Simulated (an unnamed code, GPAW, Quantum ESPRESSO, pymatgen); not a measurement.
# How much do settings move the PBEsol cell of TiSb2?

A determination of TiSb2 (doi:10.1021/ic070284p, 2007; from the Crystallography Open Database) has the symmetry I4/mcm by its coordinates and, in the standard setting, a = 6.6600 Å, c = 5.8180 Å, at 293 K. Of 1 other database entry left by a screen for date, conditions and known doubts (one for each paper, copies merged, outliers from papers on other subjects dropped), 1 agrees within 0.3 % on the edges; its volume differs by -0.4 %. The calculations give a static lattice, without the thermal and zero-point expansion that the measured cell holds, so a cell somewhat smaller than measured can be the better one. Before PBEsol is judged against this, how far do numerical settings move its result?

Program: the unnamed code. Level of theory: plane-wave DFT, scalar-relativistic, without spin-orbit coupling; levels PBEsol, program as each step says. Results are calculated unless marked as measured.

Most raw output is cut from this account.

### 1. The structure

It takes space group I4/mcm (No. 140, tetragonal). Conventional cell: a = 6.660 Å, b = 6.660 Å, c = 5.818 Å, α = 90.00°, β = 90.00°, γ = 90.00°. Ti has 2 Ti at 2.91 Å and 8 Sb at 2.92 Å nearest. Nearest to Sb lie 1 Sb at 2.85 Å and 4 Ti at 2.92 Å. Farther neighbours are not listed.

### 2. PBEsol, the base run

The work starts with PBEsol at the base settings of this series. The cutoff is 420 eV.

input.yaml reads:

```yaml
crystal:
  lattice:
    - [-3.33, 3.33, 2.909]
    - [3.33, -3.33, 2.909]
    - [3.33, 3.33, -2.909]
  atoms:
    - { symbol: Ti, position: [0.25, 0.25, 0.0] }
    - { symbol: Ti, position: [0.75, 0.75, 0.0] }
    - { symbol: Sb, position: [0.65156, 0.15156, 0.80312] }
    - { symbol: Sb, position: [0.15156, 0.34844, 0.5] }
    - { symbol: Sb, position: [0.34844, 0.84844, 0.19688] }
    - { symbol: Sb, position: [0.84844, 0.65156, 0.5] }
kpoints:
  mp_grid: { grid: [8, 8, 8] }
scf:
  occupations: { method: fermi_dirac, width: 0.05 }
hamiltonian:
  xc: pbesol
  pseudopotentials: { kind: paw, paw: { folder: soft_1 }, xc_functional: pbe }
relax:
  f_tol: 0.01
  max_steps: 60
  cell: { stress_tol: 0.02 }
output:
  forces: true
  stress: true
  write_density: true
  write_potential: true
  elf: true
  volumetric_format: npy
```

Run with:

```console
> dft run input.yaml --threads 4 --pin off --max-ram 10240MiB --backend cpu --events-out ev --progress --plain --runs-dir out
```

Run time: 38 s. Hardware: 4 threads of Arm Neoverse V1, shared host; peak memory 0.67 GiB.

The PAW files were generated with PBE; the program regenerates their frozen core and local potential for this functional.

Step by step:

| step | energy less that of the first step (eV) | largest force component (eV/Å) | pressure (GPa) | volume (Å³) |
| --- | --- | --- | --- | --- |
| 1 | 0.0000 | 0.1199 | -2.23 | 129.03 |
| 2 | 0.0087 | 0.1631 | 3.04 | 122.12 |
| 3 | -0.0325 | 0.0102 | -0.26 | 126.12 |
| 4 | -0.0330 | 0.0090 | 0.01 | 125.74 |
| 5 | -0.0331 | 0.0050 | -0.01 | 125.77 |
| 6* | -0.0325 | 0.0051 | -0.01 | 125.77 |

Relaxation steps marked * repeat the geometry before them on a plane-wave basis chosen anew for their cell, so energy and pressure can jump there. Relaxation step 2 was tried and not accepted.

Forces are held to the 16 operations that the run works with; a distortion that breaks them can't arise in this run.

| conventional cell, symmetrised | before | after | change |
| --- | --- | --- | --- |
| a (Å) | 6.660 | 6.636 | -0.4 % |
| b (Å) | 6.660 | 6.636 | -0.4 % |
| c (Å) | 5.818 | 5.712 | -1.8 % |
| volume (Å³/atom) | 21.51 | 20.96 | -2.5 % |

The atoms that moved most (Å, as changes of fractional coordinates times the final cell):

| atom | dx | dy | dz | length |
| --- | --- | --- | --- | --- |
| Sb3 | 0.010 | 0.010 | 0.000 | 0.014 |
| Sb6 | 0.010 | -0.010 | 0.000 | 0.014 |
| Sb5 | -0.010 | -0.010 | 0.000 | 0.014 |
| Sb4 | -0.010 | 0.010 | 0.000 | 0.014 |

The relaxed structure:

```xyz
6
Lattice="-3.3180 3.3180 2.8561 3.3180 -3.3180 2.8561 3.3180 3.3180 -2.8561" Properties=species:S:1:pos:R:3 pbc="T T T"
Ti    0.0000    0.0000    1.4280
Ti    0.0000    0.0000    4.2841
Sb    1.0156    4.3336    0.0000
Sb    2.3023    1.0156    0.0000
Sb    2.3023   -1.0156    2.8561
Sb    1.0156    2.3023    2.8561
```

Conventional cell: a = 6.6359 Å (-0.36 %), c = 5.7121 Å (-1.82 %); volume 20.961 Å³ an atom.

PBEsol: volume error -2.5 %.

### 3. PBEsol, k-mesh 6×6×6

This run takes the base input with another k-mesh, to see whether the cell has converged in Brillouin-zone sampling.

input.yaml, as its differences from that of step 2:

```diff
@@ -13,3 +13,3 @@
 kpoints:
-  mp_grid: { grid: [8, 8, 8] }
+  mp_grid: { grid: [6, 6, 6] }
 scf:
@@ -26,5 +26 @@
   stress: true
-  write_density: true
-  write_potential: true
-  elf: true
-  volumetric_format: npy
```

Wall time 21 s (4 threads); peak memory 0.57 GiB; 80 s of CPU time.

Conventional cell: a = 6.6466 Å (-0.20 %), c = 5.6916 Å (-2.17 %); volume 20.953 Å³ an atom.

PBEsol, k-mesh 6×6×6: volume error -2.6 %, against -2.5 % for PBEsol; the edges move by 0.36 % at most.

### 4. PBEsol, cutoff 300 eV

This run takes the base input with another plane-wave cutoff. Stress converges more slowly with the basis than energy does, so cells feel a low cutoff first.

input.yaml, as its differences from that of step 3:

```diff
@@ -13,3 +13,3 @@
 kpoints:
-  mp_grid: { grid: [6, 6, 6] }
+  mp_grid: { grid: [8, 8, 8] }
 scf:
@@ -26 +26,3 @@
   stress: true
+basis:
+  ecutwfc: 300
```

Elapsed: 47 s, on 4 threads; peak memory 0.53 GiB.

Conventional cell: a = 6.6317 Å (-0.42 %), c = 5.7147 Å (-1.78 %); volume 20.944 Å³ an atom.

PBEsol, cutoff 300 eV: volume error -2.6 %, against -2.5 % for PBEsol; the edges move by 0.06 % at most.

### 5. PBEsol, cutoff 600 eV

input.yaml, as its differences from that of step 4:

```diff
@@ -27,2 +27,2 @@
 basis:
-  ecutwfc: 300
+  ecutwfc: 600
```

Run time: 55 s. Hardware: 4 threads; peak memory 0.9 GiB.

Conventional cell: a = 6.6357 Å (-0.36 %), c = 5.7121 Å (-1.82 %); volume 20.960 Å³ an atom.

PBEsol, cutoff 600 eV: volume error -2.5 %, against -2.5 % for PBEsol; the edges move by 0.00 % at most.

### 6. PBEsol, k-mesh 10×10×10

input.yaml, as its differences from that of step 5:

```diff
@@ -13,3 +13,3 @@
 kpoints:
-  mp_grid: { grid: [8, 8, 8] }
+  mp_grid: { grid: [10, 10, 10] }
 scf:
@@ -26,3 +26 @@
   stress: true
-basis:
-  ecutwfc: 600
```

The job ended after 61 s (4 threads; peak memory 0.81 GiB).

Conventional cell: a = 6.6364 Å (-0.36 %), c = 5.7105 Å (-1.85 %); volume 20.958 Å³ an atom.

PBEsol, k-mesh 10×10×10: volume error -2.5 %, against -2.5 % for PBEsol; the edges move by 0.03 % at most.

### 7. PBEsol (QE, GBRV)

The next run changes the settings shown in the input.

pw.in reads:

```
&control
  calculation = 'vc-relax'
  pseudo_dir = './'
  outdir = './tmp'
  disk_io = 'none'
  tstress = .true.
  tprnfor = .true.
  forc_conv_thr = 3.89e-04
  etot_conv_thr = 1.0e-4
  nstep = 60
/
&system
  ibrav = 0
  nat = 6
  ntyp = 2
  ecutwfc = 40
  ecutrho = 240
  occupations = 'smearing'
  smearing = 'fd'
  degauss = 0.00367
/
&electrons
  conv_thr = 3.0e-08
  mixing_beta = 0.4
  electron_maxstep = 120
/
&ions
/
&cell
  press_conv_thr = 0.15
/
ATOMIC_SPECIES
  Ti 47.867 ti_pbesol_v1.4.uspp.F.UPF
  Sb 121.760 sb_pbesol_v1.4.uspp.F.UPF
CELL_PARAMETERS angstrom
  -3.33000000 3.33000000 2.90900000
  3.33000000 -3.33000000 2.90900000
  3.33000000 3.33000000 -2.90900000
ATOMIC_POSITIONS crystal
  Ti 0.25000000 0.25000000 0.00000000
  Ti 0.75000000 0.75000000 0.00000000
  Sb 0.65156000 0.15156000 0.80312000
  Sb 0.15156000 0.34844000 0.50000000
  Sb 0.34844000 0.84844000 0.19688000
  Sb 0.84844000 0.65156000 0.50000000
K_POINTS automatic
  8 8 8 0 0 0
```

Run with:

```console
> OMP_NUM_THREADS=1 mpirun -n 4 pw.x -nk 4 -in pw.in > pw.x.log
```

The run was cut off at its time limit.

The time limit ended the run. More cores or a longer limit might finish it.

### 8. Side by side

| run | Δa (%) | Δc (%) | c/a | ΔV (%) | largest atom shift from the start (Å) | wall time |
| --- | --- | --- | --- | --- | --- | --- |
| PBEsol | -0.36 | -1.82 | 0.8608 | -2.5 | 0.014 | 38 s |
| PBEsol, k-mesh 6×6×6 | -0.20 | -2.17 | 0.8563 | -2.6 | 0.013 | 21 s |
| PBEsol, cutoff 300 eV | -0.42 | -1.78 | 0.8617 | -2.6 | 0.015 | 47 s |
| PBEsol, cutoff 600 eV | -0.36 | -1.82 | 0.8608 | -2.5 | 0.014 | 55 s |
| PBEsol, k-mesh 10×10×10 | -0.36 | -1.85 | 0.8605 | -2.5 | 0.014 | 61 s |

The measured c/a is 0.8736. Shifts are changes of fractional coordinates times the final cell. The unnamed code times are on 4 threads of Arm Neoverse V1, shared host.

### 9. Summary of results

```json
{"measured volume": "21.505 Å³ an atom", "PBEsol, base settings": "20.961 Å³ an atom (-2.5 %)", "range over the runs of the table": "-2.6 to -2.5 %"}
```

What this shows: Among the runs of the table, settings move the PBEsol volume by 0.1 points at most (PBEsol, cutoff 300 eV) and single edges by 0.35 %, against a volume error of -2.5 % in the base run. A denser mesh and a higher cutoff move no edge by more than 0.03 %. Thermal and zero-point motion add to the measured volume, from a few tenths of a percent in stiff or open networks to a few percent in soft salts, soft metals and crystals of the lightest elements. A static lattice lacks it, so the fair target lies below the measured volume, by an amount that wasn't calculated. The other entries differ from the reference by up to 0.4 % in volume. The series held 17 more runs that this account leaves out, of which 6 used unsound settings on purpose and 2 others didn't finish. Their results may lie outside the ranges given here.

[Logs are printed without paths, hosts, clocks, repeated set-up lines and the standing remarks that a program may print on its own settings, such as how far it seeks lower states.]

[Hosts, paths, dates, database ids (printed as entryN), source tags and the programs' standing remarks are cut or masked in the printed files.]

[Quantum ESPRESSO's closing line is left out.]

[This study's Quantum ESPRESSO runs used version 7.5.]
